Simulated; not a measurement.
# Calculated records

```
The energy per atom of GaNi3 (Pm-3m)
1.0
     3.54028    0.00000    0.00000
     0.00000    3.54028    0.00000
     0.00000    0.00000    3.54028
Ga Ni
1 3
Direct
  0.00000 0.00000 0.00000
  0.50000 0.00000 0.50000
  0.00000 0.50000 0.50000
  0.50000 0.50000 0.00000
# method: plane-wave PAW DFT, r2SCAN; relaxation of a reference phase for chemical potentials; PAW set soft_1
# program: unnamed code
# settings: cutoff 500 eV, 11×11×11 k-mesh, smearing width 0.05 eV, PAW set soft 1, starting moments 0 1.5 1.5 1.5 μB
# cost: 1 run, 23 s in all on 4 threads of Intel Xeon Gold 6455B (Sapphire Rapids), shared host (the runs of this entry)
# notes: The run is spin-polarised, with a total moment of 0.95 μB a cell (absolute 1.37).
# formation energy from Ga (alpha-Ga (Cmce)) and Ni (fcc): -0.277 eV/atom
# volume per atom, start and end: 11.06 and 11.09 Å³
# cell vectors at the end, lengths: 3.540, 3.540, 3.540 Å
# total moment per atom: 0.24 μB
```

[Logs are printed without paths, hosts, clocks, repeated set-up lines and the standing remarks that a program may print on its own settings, such as how far it seeks lower states.]

[Hosts, paths, dates, database ids (printed as entryN), source tags and the programs' standing remarks are cut or masked in the printed files.]
